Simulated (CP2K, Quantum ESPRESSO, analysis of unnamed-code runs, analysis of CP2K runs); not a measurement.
# K_Cl in KCl (Fm-3m): levels and formation energies (CP2K), part 2 of 2

Question: at which Fermi levels does K_Cl in KCl (Fm-3m) change its charge? Model: a cell of 64 host atoms with 1 Cl taken out and 1 K put in.

CP2K 2026.2; CP2K Gaussian and plane waves DFT, PBEsol, SR-DZVP basis, GTH potentials; charged supercells in a uniform background, point-charge correction with alignment at far sites; energies and band edges count from a defect-free reference that was run again at each level.

So far. Step 2 (Band edges): The gap at this level is 5.01 eV.

## (3) Relaxing each charge state (continued)

Level of this step: CP2K Gaussian and plane waves DFT, PBEsol, SR-DZVP basis, GTH potentials; relaxation of all atoms of a defect supercell at fixed charge in a uniform background (CP2K).

Energies on the run's own zero. States near gap, by row:

```
spin  k  band  energy (eV)  filled by count
  up  0   253      -0.1054                1
  up  0   254      1.00e-4                1
  up  0   255       0.0013                1
  up  0   256       0.0016                1
  up  0   257        3.779                1
  up  0   258        5.262                0
  up  0   259        5.914                0
  up  0   260        5.929                0
  up  0   261        5.949                0
down  0   252      -0.1051                1
down  0   253      -0.1042                1
down  0   254       0.0013                1
down  0   255       0.0024                1
down  0   256       0.0027                1
down  0   257        4.311                0
down  0   258        5.356                0
down  0   259        6.188                0
down  0   260        6.194                0
```

Spin density in the ac plane at fractional y = 0.500, through the centre, with atoms of K and Cl within 0.45 Å of it.

Values in units of 1e-2 e/Å³, 13 rows by 16 columns, each cell a mean:
```
0.0 0.0 0.0 0.0 0.0 0.0 0.0 0.0 0.0 0.0 0.0 0.0 0.0 0.0 0.0 0.0
0.0 0.0 0.0 0.1 0.1 0.0 0.0 0.0 0.0 0.0 0.0 0.0 0.0 0.0 0.0 0.0
0.0 0.0 0.0 0.1 0.1 0.0 0.0 0.0 0.0 0.0 0.0 0.0 0.0 0.0 0.0 0.0
0.2 0.1 0.1 0.3 0.3 0.1 0.0 0.2 0.1 0.0 0.0 0.0 0.0 0.0 0.0 0.0
0.0 0.3 0.8 1.1 1.2 0.9 0.3 0.1 0.0 0.0 0.0 0.0 0.0 0.0 0.0 0.0
0.1 0.8 1.3 0.8 0.8 1.2 1.0 0.2 0.1 0.1 0.0 0.0 0.0 0.0 0.1 0.1
0.3 1.0 1.1 1.3 1.7 0.8 1.2 0.3 0.3 0.2 0.1 0.0 0.0 0.0 0.2 0.1
0.1 0.7 1.3 1.0 0.9 1.4 0.9 0.2 0.0 0.0 0.0 0.0 0.0 0.0 0.0 0.0
0.1 0.2 0.6 1.0 1.0 0.7 0.3 0.1 0.0 0.0 0.0 0.0 0.0 0.0 0.0 0.0
0.2 0.0 0.1 0.3 0.3 0.1 0.0 0.2 0.0 0.0 0.0 0.0 0.0 0.0 0.0 0.0
0.0 0.0 0.0 0.1 0.1 0.0 0.0 0.0 0.0 0.0 0.0 0.0 0.0 0.0 0.0 0.0
0.0 0.0 0.0 0.1 0.1 0.0 0.0 0.0 0.0 0.0 0.0 0.0 0.0 0.0 0.0 0.0
0.0 0.0 0.0 0.0 0.0 0.0 0.0 0.0 0.0 0.0 0.0 0.0 0.0 0.0 0.0 0.0
```
Columns run along a (12.6 Å), rows up along c (12.6 Å). Atoms in or near the plane, at fractional coordinates: K at (0.00, 0.00), K at (0.25, 0.23), Cl at (0.00, 0.26), Cl at (0.25, 0.00), K at (0.98, 0.50), K at (0.25, 0.77), Cl at (0.00, 0.75), K at (0.25, 0.50), K at (0.50, 0.00), K at (0.75, 0.25), Cl at (0.49, 0.25), Cl at (0.75, 0.00), K at (0.52, 0.50), K at (0.75, 0.75) and more.

Electrostatic potential energy in the ac plane at fractional y = 0.500, through the centre, with atoms of K and Cl within 0.45 Å of it. With pseudopotentials it is smooth inside the atoms' cores, unlike the true potential.

Values in eV, 13 rows by 16 columns, each cell a mean:
```
 -42    1    5  -25  -38    3    3  -27  -47    0    5  -25  -39    3    3  -32
   4    5    5    2    1    5    5    4    4    5    6    4    4    5    6    4
 -31    3    2  -53  -73   -2    4  -20  -22    4    3  -29  -43    1    5  -14
 -77    0    3  -25  -36    1    3  -58  -64    2    2  -47  -68   -1    4  -41
   3    6    4    2    2    4    6    3    3    5    5    3    2    5    6    4
  -6    3    2  -14  -19    0    3   -2  -17   -2    5   -6  -11    4    1  -18
 -46    1   -1  -65  -91   -5    2  -22 -117  -23    2  -57  -85   -1   -7 -109
   0    4    3   -3   -5    2    4    1   -6    1    5    1   -1    5    3   -5
  -3    5    5    2    1    4    6    0   -1    5    5    0   -2    4    6    1
 -90   -1    2  -44  -59   -1    3  -65  -75    2    1  -60  -86   -2    4  -50
 -11    4    2  -37  -49    0    5   -8  -10    5    4  -14  -22    2    6   -4
   2    5    5    3    2    5    5    3    2    5    6    4    4    6    5    3
 -64    0    4  -42  -62    1    2  -43  -70   -2    4  -40  -61    2    2  -50
```
Columns run along a (12.6 Å; values clipped at the 3rd and 97th percentile), rows up along c (12.6 Å). Atoms in or near the plane, at fractional coordinates: K at (0.00, 0.00), K at (0.25, 0.23), Cl at (0.00, 0.26), Cl at (0.25, 0.00), K at (0.98, 0.50), K at (0.25, 0.77), Cl at (0.00, 0.75), K at (0.25, 0.50), K at (0.50, 0.00), K at (0.75, 0.25), Cl at (0.49, 0.25), Cl at (0.75, 0.00), K at (0.52, 0.50), K at (0.75, 0.75) and more.

The states that were run, at the zone centre alone, on 1 thread of Arm Neoverse V1, shared host:

```
charge  moment (μB)    outcome  structures computed  largest displacement of a host atom from its site (Å)  lowest empty less highest filled level (eV)
    +2            0  converged                    6                                                   0.36                                         3.86
     0            0  converged                    6                                                   0.29                                         1.06
    +1            1  converged                    5                                                   0.31                                         0.53
```

Against the host's sites the lattice moves most at charge +2 (0.36 Å); the smallest move among the states is 0.29 Å.

## (4) Corrections and levels

A charged cell interacts with its images and the background. The point-charge term, screened by the static dielectric constant, takes that out, and the potential far from the defect is aligned with the host's. Chemical potentials: Cl (Cl2 molecule) and K (bcc), run alike.

By state, in eV; the first energy still holds the atoms taken out or put in:

```
charge  moment (μB)  energy over the host, electrons at the valence top  point-charge term  potential shift at far sites  its spread  correction
     0            0                                            -354.681              0.000                             -           -       0.000
    +1            1                                            -359.048              0.307                         0.015       0.035       0.322
    +2            0                                            -362.964              1.229                        -0.039       0.060       1.152
```

Potentials at atomic sites for charge +1, some of the atoms; distances and the model charge refer to the site on which the defect was built:

```
atom  distance from that site (Å)  potential less the host's (eV)  point-charge model (eV)
 K19                        3.431                          -0.165                   -0.216
Cl14                        4.326                           0.072                   -0.066
Cl32                        4.357                           0.070                   -0.062
 K50                        5.444                           0.193                    0.044
 K42                        5.476                           0.181                    0.046
 K20                        7.023                           0.068                    0.077
 K49                        7.032                           0.067                    0.077
Cl54                        7.667                           0.170                    0.114
Cl38                        7.681                           0.160                    0.115
Cl55                        8.879                           0.089                    0.126
 K52                        9.421                           0.189                    0.150
```

Over the charge states the far sites scatter by a standard deviation of up to 0.06 eV about the model once its mean shift is taken off, which is the uncertainty of the alignment.

Limit set by the element alone; other compounds of these elements are not counted. Chemical potentials from the elements' reference states: Cl 0.00 eV, K -4.10 eV. Formation energies (Cl-rich), with the Fermi level at the valence top and at the conduction bottom (gap 5.01 eV):

```
charge  at valence top (eV)  at conduction bottom (eV)  correction included (eV)
    +2                 3.28                      13.31                      1.15
    +1                 6.37                      11.38                      0.32
     0                10.41                      10.41                      0.00
```

| Fermi level (eV) | lowest formation energy (eV) |
| --- | --- |
| 0.00 | 3.28 |
| 0.46 | 4.19 |
| 0.91 | 5.10 |
| 1.37 | 6.01 |
| 1.82 | 6.92 |
| 2.28 | 7.83 |
| 2.74 | 8.75 |
| 3.19 | 9.56 |
| 3.65 | 10.01 |
| 4.10 | 10.41 |
| 4.56 | 10.41 |
| 5.01 | 10.41 |

Limit set by the element alone; other compounds of these elements are not counted. Chemical potentials from the elements' reference states: K 0.00 eV, Cl -4.10 eV. Formation energies (K-rich), with the Fermi level at the valence top and at the conduction bottom (gap 5.01 eV):

```
charge  at valence top (eV)  at conduction bottom (eV)  correction included (eV)
    +2                -4.93                       5.10                      1.15
    +1                -1.84                       3.17                      0.32
     0                 2.20                       2.20                      0.00
```

Fermi level (eV), lowest formation energy (eV) and a bar from the least value:
```
     0.00      -4.93 
     0.46      -4.02 ####
     0.91      -3.11 ########
     1.37      -2.20 ###########
     1.82      -1.29 ###############
     2.28      -0.38 ###################
     2.74       0.54 #######################
     3.19       1.35 ##########################
     3.65       1.80 ############################
     4.10       2.20 ##############################
     4.56       2.20 ##############################
     5.01       2.20 ##############################
```

So at this level: (+2/+1) at 3.09 eV (3.92 without the correction) and (+1/0) at 4.04 eV (4.37 without the correction), in a gap of 5.01 eV. At the zone centre alone a defect band is sampled at one point, which in cells of this size can move these levels by tenths of an eV or more.

Charge transition levels, in eV, zero at the valence-band top of the host:

```
      conduction bottom  valence top
K_Cl               5.01         0.00
```

```
        level  energy (eV)
K_Cl  (+2/+1)         3.09
K_Cl   (+1/0)         4.04
```

## (5) Results

| Property | Result |
| --- | --- |
| gap of the host (CP2K, PBEsol) | 5.01 eV |
| level (plus 2/plus 1), CP2K, PBEsol, SR-DZVP, Γ | 3.09 eV above the valence top |
| level (plus 1/0), CP2K, PBEsol, SR-DZVP, Γ | 4.04 eV above the valence top |

What this shows: At the level trusted most (CP2K, PBEsol, SR-DZVP, Γ) the charge changes at 3.09 eV (+2/+1) and 4.04 eV (+1/0) above the valence top, in a gap of 5.01 eV. Of the charges placed (0, +1 and +2), the lowest changes at 3.09 eV (+2/+1) and 4.04 eV (+1/0) above the valence top, in a gap of 5.01 eV. Run too, but set aside: CP2K, HSE06, UZH-DZVP, ADMM, Γ (with potassium this set-up gives total energies about 60 eV a K atom above the first level, unlike all other elements run alike, and the cause was not found). CP2K warns that the screened exchange reaches further than half the cell and that total energies may suffer; neither this nor the small auxiliary basis was tested against a larger cell or plane waves, so the hybrid's gap and levels are rough. The formation energy turns negative for some Fermi levels (K-rich), which would push the Fermi level away from there. Only the charges 0, +1 and +2 were placed; others may be stable too. Keep in mind: sampling at the zone centre alone can move energies of charged and open-shell states by tenths of an eV or more in cells of this size; PBEsol makes the gap too small and tends to spread out bound carriers; where a gas molecule sets a chemical potential or the host's formation energy, its binding is uncorrected.

[Logs are printed without paths, hosts, clocks, repeated set-up lines and the standing remarks that a program may print on its own settings, such as how far it seeks lower states.]

[Hosts, paths, dates, database ids (printed as entryN), source tags and the programs' standing remarks are cut or masked in the printed files.]

[For some hosts the program warned that the k-mesh of the response run may be too coarse for force constants and the static dielectric constant; such warnings are not shown here.]

[Charge tables in the logs are Mulliken or Hirshfeld populations, whose sizes and signs can differ; where basis functions stand at a vacancy, SIESTA counts their charge against the missing atom's valence.]

[In relaxation paths of CP2K, step 0 can be the structure after the first move, since the trajectory file begins there, and the last row can be the final structure solved once more.]

[This study's Quantum ESPRESSO runs used version 7.5.]
